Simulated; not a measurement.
# CdGa2Se4 (I-4): spin-orbit coupling beyond the local functionals

Aim: the spin-orbit change of the gap of CdGa2Se4 (I-4).

Main program and level: unnamed code; density functionals with and without spin-orbit coupling, plane waves, PAW.

### 1. Set-up

The structure is tetragonal, space group I-4 (No. 82). The conventional cell has a = 5.743 Å, b = 5.743 Å, c = 10.730 Å, α = 90.00°, β = 90.00°, γ = 90.00°. Nearest to Cd lie 4 Se at 2.62 Å. Nearest to Ga lie 4 Se at 2.41 Å. Nearest to Se lie 2 Ga at 2.41 Å and 1 Cd at 2.62 Å. Farther neighbours and most contacts between anions are not listed.

Geometry: measured cell, ions relaxed with LDA. The runs that relaxed it are not among those shown.

### 2. HSE06, 4×4×4 mesh

This step: DFT, HSE06, plane waves, PAW; PAW set soft_1.

input.yaml reads:

```yaml
crystal:
  lattice:
    - [-2.8715, 2.8715, 5.365]
    - [2.8715, -2.8715, 5.365]
    - [2.8715, 2.8715, -5.365]
  atoms:
    - { symbol: Cd, position: [0.0, 0.0, 0.0] }
    - { symbol: Ga, position: [0.75, 0.25, 0.5] }
    - { symbol: Ga, position: [0.5, 0.5, 0.0] }
    - { symbol: Se, position: [0.3968223947, 0.4127217185, 0.5321185267] }
    - { symbol: Se, position: [0.5872782815, 0.1193968083, -0.0158993237] }
    - { symbol: Se, position: [0.8806031917, 0.864703868, 0.4678814733] }
    - { symbol: Se, position: [0.135296132, 0.6031776053, 1.0158993237] }
kpoints:
  mp_grid: { grid: [4, 4, 4] }
  band_path:
    path:
      - [0.0, 0.0, 0.0]
      - [0.0, 0.0, 0.5]
      - [0.25, 0.25, 0.25]
      - [0.0, 0.5, 0.0]
      - [0.5, 0.5, -0.5]
      - [0.32161734, 0.67838266, -0.32161734]
      - [-0.32161734, 0.32161734, 0.32161734]
      - [-0.14323468, 0.14323468, 0.5]
    npoints: 1
hamiltonian:
  xc: hse06
  pseudopotentials: { kind: paw, paw: { folder: soft_1 } }
scf:
  occupations: { method: fixed }
  n_extra_bands: 6
output:
  eigenvalues: true
```

Run with:

```
$ dft run input.yaml --threads 2 --pin off --max-ram 92160MiB --backend cuda --events-out ev --progress --plain --runs-dir out --devices 1 --max-vram 13GiB
```

Numbers of over 12 decimals in the logs are rounded to 6 here.

The program printed:

```text
scf.n_extra_bands = 6 over 55 filled bands (N_el = 110.0): the run solves 61 bands
GPUs: using 1 of 1 available (devices: 1).
Engine: dft, x86_64-unknown-linux-gnu
Pseudopotentials: kind: paw
Pseudopotential: Cd, paw, valence charge 20, recommended cutoff 420 eV (normal), soft_1/Cd.paw
Pseudopotential: Ga, paw, valence charge 13, recommended cutoff 420 eV (normal), soft_1/Ga.paw
Pseudopotential: Se, paw, valence charge 16, recommended cutoff 420 eV (normal), soft_1/Se.paw
Functional definition: HSE06
  parameter a = 0.25
  parameter omega = 0.11/bohr
  exchange = pbe_x - a*pbe_x_sr(omega) + a*exact_x_sr(omega)
  correlation = pbe_c
davidson cushion auto → on  (no smearing: the cushion is to keep the highest requested band from converging to the state above it; pin scf.eigensolver.cushion to override)
device memory: the entry about to start is reckoned to put 2.9 GiB on a device that reports 52.3 GiB free (of which the cap on the GPU budget leaves the run 13.0 GiB)
GPU FFT provider: cuFFT
GPU libraries: cuBLAS 13.8.2, cuFFT 12.4.0, cuSOLVER 12.3.4
Crystal: 7 atoms, lattice volume = 176.949 Å³
Basis set: ecut = 420 eV, 3457 PW (Γ)
Bands: 61, of which v1, the nominal top of the filled ones, is band 55 counted from 1 (54 counted from 0)
Symmetry: 4 space group operations
Space group: I-4 (ITA 82), of the structure as read, at distance tolerance 5.6e-5 Å
k-points: 14 of 64 (time reversal used)
Non-local potential: Cd, projectors of the file, l = 0: 3, l = 1: 2, l = 2: 2, l = 3: 1
Non-local potential: Ga, projectors of the file, l = 0: 2, l = 1: 2, l = 2: 3, l = 3: 1
Non-local potential: Se, projectors of the file, l = 0: 2, l = 1: 2, l = 2: 3, l = 3: 1
PAW form: soft (Blöchl's): semilocal exchange-correlation on the pseudo side does not see the compensation charge
PAW frozen core: Cd, regenerated for the run's functional, and the local potential with it (the file was generated under x = pbe(κ = 0.804, μ = 0.219515), c = pbe(β = 0.066725))
PAW frozen core: Ga, regenerated for the run's functional, and the local potential with it (the file was generated under x = pbe(κ = 0.804, μ = 0.219515), c = pbe(β = 0.066725))
PAW frozen core: Se, regenerated for the run's functional, and the local potential with it (the file was generated under x = pbe(κ = 0.804, μ = 0.219515), c = pbe(β = 0.066725))
PAW one-centre angular grid: Cd, 590 points (default); XC on 64 Gauss nodes
PAW one-centre angular grid: Ga, 590 points (default); XC on 64 Gauss nodes
PAW one-centre angular grid: Se, 590 points (default); XC on 64 Gauss nodes
Initial density: superposition of atomic densities (chi_scale 0.1, normalization cell, long waves kept (reshape's long-wave potential 0.03 eV rms))
Initial wavefunctions: pseudopotential atomic-orbital guess
[...]
Frozen-core exchange: fock
SCF iter   1: F=—  HF=-37712.295937 eV  |F-HF|=—  |Δ(HF+E_count)|=         —  Δρ=6.00e-5  dr2=5.29e-6  ethr=1.25e-6  ⟨swp⟩=3.4  Hψ=1973  notcnv=0
preconditioner: auto → none  [insulator: Δε(μ)=2.459 eV  Ē_g=14.661 eV  n_scr=60 (ndim 8)  ℏωp=22.0 eV  f_vac=0.117]
SCF iter   2: F=—  HF=-37712.295946 eV  |F-HF|=—  |Δ(HF+E_count)|=   8.57e-6  Δρ=3.75e-5  dr2=1.56e-6  ethr=4.26e-9  ⟨swp⟩=4.4  Hψ=3524  notcnv=0  defer=1
SCF iter   3: F=—  HF=-37712.295945 eV  |F-HF|=—  |Δ(HF+E_count)|=   5.54e-7  Δρ=1.57e-5  dr2=1.94e-7  ethr=1.17e-9  ⟨swp⟩=4.0  Hψ=2159  notcnv=0
SCF iter   4: F=-37712.295945 eV  HF=-37712.295945 eV  |F-HF|=1.70e-8  |Δ(HF+E_count)|=   1.65e-8  Δρ=3.62e-6  dr2=5.21e-8  ethr=1.49e-10  ⟨swp⟩=3.1  Hψ=2239  notcnv=0
SCF 3 converged in 4 iterations: F = -37712.295945 eV  dr2 = 5.21e-8
[...]
hybrid outer 2: dexx = +3.868e-6 eV, tail = 2.73e-7 eV, Δε = 3.09e-3 eV (about 1.47e-4 eV left of the loop's levels)
device memory: the entry about to start is reckoned to put 1.4 GiB on a device that reports 45.1 GiB free (of which the cap on the GPU budget leaves the run 13.0 GiB)
NSCF: frozen V_eff on 8 k-points
hybrid SCF converged: 2 outer / 11 inner (+6 warm-up), last move |dexx| = 3.87e-6 eV, tail = 2.73e-7 eV
Stability not checked: this state was not tested for a lower state beside it, because the functional holds exact exchange (a hybrid, or Hartree-Fock), whose exchange loop this test does not read (fock_operator; see scf.lower_state_search)
Free energy (F): -37712.295945 eV
Frozen-core exchange: fock
Harris-Foulkes:  -37712.295945 eV  (|F-HF|=1.70e-8)
Internal energy: -37712.295945 eV  (E = F + TS)
E sigma→0 (E₀):  -37712.295945 eV
Fermi energy:    6.178441 eV
--- Per-component energies (eV) ---
  E_band       = -2545.803610
  E_kinetic    = 1104.051216
  E_local      = -18054.942176  (includes V_loc(G=0)·N_el)
  E_nonlocal   = -1485.775770
  E_hartree    = 9511.936052
  E_xc         = -502.341536
  E_vxc        = -535.447620  (∫ρ·V_xc dr)
  E_exx        = -457.891093  (= α·E_x^exact, valence–valence)
  E_paw        = -16277.405073  (= ΣΔE_a)
  E_vpaw       = -1681.766656  (= ΣTr[D̂ρ^β])
  E_aug_tail   = -0.001591  (compensation charges beyond the density's cutoff)
  E_ewald      = -11545.264579
  E_core_change = -4.661394  (= ΣΔE_core)
  E_smearing   = -0.000000  (= −TS)
  E_closure    = -0.000000  (closes the sum)
  Σ components = -37712.295945   (vs F -37712.295945, Δ=0.00e0)
--- Band table (eV; the first three rows and the last of 14) ---
  k-point 0: bands = [... 51 lower, 4.2645, 6.0568, 6.1784, 6.1784, 8.6382, 10.0496, 10.1331, 12.3438, ... 2 higher]
  k-point 1: bands = [... 51 lower, 4.7428, 5.0777, 5.4752, 5.9900, 10.0899, 10.2395, 11.0993, 11.7420, ... 2 higher]
  k-point 2: bands = [... 51 lower, 5.2205, 5.4087, 5.6969, 5.7769, 9.3212, 9.6354, 11.0628, 11.8654, ... 2 higher]
  k-point 13: bands = [... 51 lower, 4.7714, 4.7714, 5.2458, 5.2458, 9.6951, 9.8744, 10.0461, 10.0461, ... 2 higher]
```

It took 54 s on 1 × NVIDIA H100 80GB HBM3 (shared by 6 runs) with 2 threads of AMD EPYC 7R13 (Zen 3), shared host; peak memory 1.6 GiB; 84 s of CPU time.

The column dr2 measures how far the density is from self-consistency, as an energy; F and HF (Harris–Foulkes) agree once it is small.

Numbers from this step:

* gap: 2.460 eV
* valence top at: Γ
* conduction bottom at: Γ
* least direct gap: 2.460 eV
* exact-exchange fraction: 0.25

The gap is direct, at Γ.

### 3. HSE06+SOC, 4×4×4 mesh

Spin-orbit coupling can split or shift the edges; a non-collinear run measures by how much.

This step: DFT, HSE06 with spin-orbit coupling, plane waves, PAW; PAW set soft_1.

Changes to input.yaml since step 2:

```diff
@@ -28,7 +28,14 @@
   xc: hse06
-  pseudopotentials: { kind: paw, paw: { folder: soft_1 } }
+  pseudopotentials: { kind: paw_fr, paw: { folder: soft_1 } }
 scf:
   occupations: { method: fixed }
-  n_extra_bands: 6
+  n_extra_bands: 12
+magnetization:
+  noncollinear: true
+  spin_orbit: true
 output:
   eigenvalues: true
+  write_density: true
+  write_potential: true
+  elf: true
+  volumetric_format: npy
```

The program printed:

```text
[...]
GPUs: using 1 of 1 available (devices: 1).
[...]
non-collinear run that drives no moment, with spin-orbit: no starting moment large enough to seed its density (crystal.atoms[].spin), no starting occupations that ask for one, no magnetisation constraint and no magnetic field, so the semilocal B_xc is pinned to zero
[...]
GPU FFT provider: cuFFT
GPU libraries: cuBLAS 13.8.2, cuFFT 12.4.0, cuSOLVER 12.3.4
Crystal: 7 atoms, lattice volume = 176.949 Å³
Basis set: ecut = 420 eV, 3457 PW (Γ)
Bands: 122, of which v1, the nominal top of the filled ones, is band 110 counted from 1 (109 counted from 0)
Symmetry: 4 space group operations + 4 with time reversal
[...]
k-points: 14 of 64 (time reversal used)
Projection manifold: j_resolved (fully-relativistic pseudo-atomic orbitals)
[...]
GPU buffer pool allocated for 91125 grid points (all kernels)
[...]
SCF iter   1: F=—  HF=-37706.447831 eV  |F-HF|=—  |Δ(HF+E_count)|=         —  Δρ=5.66e-2  dr2=5.23e0  dr2_m=0.00e0 (ungated)  ethr=1.00e-1  |M|=0.00e0 ∫|m|=0.00e0 μB  |m|>n=0.0e0 m-floor=0.0e0 τ_xc=0.0e0  β_m=0.30  ⟨swp⟩=4.7  Hψ=6042  notcnv=0
[...]
SCF iter   6: F=-37704.719844 eV  HF=-37704.719880 eV  |F-HF|=3.58e-5  |Δ(HF+E_count)|=   2.19e-4  Δρ=2.38e-4  dr2=1.01e-4  dr2_m=0.00e0 (ungated)  ethr=3.01e-7  |M|=0.00e0 ∫|m|=0.00e0 μB  |m|>n=0.0e0 m-floor=0.0e0 τ_xc=0.0e0  ⟨swp⟩=4.0  Hψ=5252  notcnv=0
SCF 1 stopped early in 6 iterations: F = -37704.719844 eV  dr2 = 1.01e-4
[...]
GPU FFT provider: cuFFT
GPU libraries: cuBLAS 13.8.2, cuFFT 12.4.0, cuSOLVER 12.3.4
Projection manifold: j_resolved (fully-relativistic pseudo-atomic orbitals)
[...]
GPU buffer pool allocated for 91125 grid points (all kernels)
[...]
Frozen-core exchange: fock
SCF iter   1: F=—  HF=-37706.988032 eV  |F-HF|=—  |Δ(HF+E_count)|=         —  Δρ=1.06e-2  dr2=9.25e-2  dr2_m=0.00e0 (ungated)  ethr=9.20e-7  |M|=0.00e0 ∫|m|=0.00e0 μB  |m|>n=0.0e0 m-floor=0.0e0 τ_xc=0.0e0  β_m=0.30  ⟨swp⟩=8.4  Hψ=8648  notcnv=0
[...]
SCF iter   7: F=-37706.971710 eV  HF=-37706.971710 eV  |F-HF|=8.00e-8  |Δ(HF+E_count)|=   1.27e-5  Δρ=1.98e-5  dr2=2.60e-6  dr2_m=0.00e0 (ungated)  ethr=1.07e-8  |M|=0.00e0 ∫|m|=0.00e0 μB  |m|>n=0.0e0 m-floor=0.0e0 τ_xc=0.0e0  ⟨swp⟩=3.0  Hψ=4904  notcnv=0
SCF 2 stopped early in 7 iterations: F = -37706.971710 eV  dr2 = 2.60e-6
hybrid outer 1: dexx = +3.781e-2 eV, tail = 2.68e-4 eV
GPU FFT provider: cuFFT
GPU libraries: cuBLAS 13.8.2, cuFFT 12.4.0, cuSOLVER 12.3.4
Projection manifold: j_resolved (fully-relativistic pseudo-atomic orbitals)
GPU buffer pool allocated for 91125 grid points (all kernels)
[...]
Frozen-core exchange: fock
SCF iter   1: F=—  HF=-37706.971866 eV  |F-HF|=—  |Δ(HF+E_count)|=         —  Δρ=5.71e-5  dr2=4.74e-6  dr2_m=0.00e0 (ungated)  ethr=1.22e-6  |M|=0.00e0 ∫|m|=0.00e0 μB  |m|>n=0.0e0 m-floor=0.0e0 τ_xc=0.0e0  β_m=0.30  ⟨swp⟩=3.1  Hψ=3938  notcnv=0
[...]
SCF iter   4: F=-37706.971872 eV  HF=-37706.971873 eV  |F-HF|=5.09e-8  |Δ(HF+E_count)|=   1.75e-7  Δρ=4.15e-6  dr2=5.41e-8  dr2_m=0.00e0 (ungated)  ethr=2.90e-11  |M|=0.00e0 ∫|m|=0.00e0 μB  |m|>n=0.0e0 m-floor=0.0e0 τ_xc=0.0e0  ⟨swp⟩=3.0  Hψ=9040  notcnv=0
SCF 3 converged in 4 iterations: F = -37706.971872 eV  dr2 = 5.41e-8
[...]
NSCF: frozen V_eff on 8 k-points
[...]
Magnetization: |M| = 0.0000 μB,  M = (+0.0000, +0.0000, +0.0000) μB
Absolute magnetization: 0.0000 μB (∫|m|)
  site 0: m = (+0.0000, +0.0000, +0.0000) μB, |m| = 0.0000 μB  (R = 1.08 Å)
  site 1: m = (+0.0000, +0.0000, +0.0000) μB, |m| = 0.0000 μB  (R = 1.00 Å)
  site 2: m = (+0.0000, +0.0000, +0.0000) μB, |m| = 0.0000 μB  (R = 1.00 Å)
  site 3: m = (+0.0000, +0.0000, +0.0000) μB, |m| = 0.0000 μB  (R = 1.00 Å)
  site 4: m = (+0.0000, +0.0000, +0.0000) μB, |m| = 0.0000 μB  (R = 1.00 Å)
  site 5: m = (+0.0000, +0.0000, +0.0000) μB, |m| = 0.0000 μB  (R = 1.00 Å)
  site 6: m = (+0.0000, +0.0000, +0.0000) μB, |m| = 0.0000 μB  (R = 1.00 Å)
Free energy (F): -37706.971873 eV
Frozen-core exchange: fock
[...]
Internal energy: -37706.971873 eV  (E = F + TS)
E sigma→0 (E₀):  -37706.971873 eV
Fermi energy:    6.327566 eV
[...]
--- Band table (eV; the first three rows and the last of 14) ---
  k-point 0: bands = [... 106 lower, 6.2482, 6.2482, 6.3276, 6.3276, 8.6376, 8.6376, 10.0485, 10.0485, ... 8 higher]
  k-point 1: bands = [... 106 lower, 5.4391, 5.4984, 5.9946, 6.0325, 10.0584, 10.1147, 10.2185, 10.2572, ... 8 higher]
  k-point 2: bands = [... 106 lower, 5.7342, 5.7342, 5.7956, 5.7956, 9.3183, 9.3183, 9.6365, 9.6365, ... 8 higher]
  k-point 13: bands = [... 106 lower, 5.2544, 5.2544, 5.2707, 5.2707, 9.6955, 9.6955, 9.8707, 9.8707, ... 8 higher]
```

Elapsed: 5.5 min, on 1 × NVIDIA H100 80GB HBM3 (shared by 6 runs) with 2 threads; peak memory 4 GiB; 9.9 min of CPU time.

This step gave:

```yaml
gap: 2.310 eV
valence_top_at: Γ
conduction_bottom_at: Γ
least_direct_gap: 2.310 eV
exact_exchange_fraction: 0.25
```

The gap stands −0.15 eV against HSE06.

### 4. Together

Times are wall times on 1 × NVIDIA H100 80GB HBM3 (shared by 6 runs) with 2 threads of AMD EPYC 7R13 (Zen 3), shared host, good to a factor of about two.

| level | gap (eV) | with coupling (eV) | change (eV) | time | with coupling |
| --- | --- | --- | --- | --- | --- |
| HSE06 | 2.46 | 2.31 | −0.15 | 54 s | 5.5 min |

### 5. Outcome

| Quantity | Value |
| --- | --- |
| HSE06 | 2.46 eV |
| HSE06+SOC | 2.31 eV |

Spin-orbit coupling changes the gap by −0.15 eV and the least direct gap by −0.15 eV.

[Paths, hosts, dates, memory and timing lines, banners, echoed tables and standing remarks are left out of the program output.]

[Logs are printed without paths, hosts, clocks, repeated set-up lines and the standing remarks that a program may print on its own settings, such as how far it seeks lower states.]

[Runs of the session that timed out or met a known fault of the program may be left out.]

[Cells called generated may have been cut or substituted from an entry of the Crystallography Open Database or the Materials Project.]

[Hosts, paths, dates, database ids (printed as entryN), source tags and the programs' standing remarks are cut or masked in the printed files.]
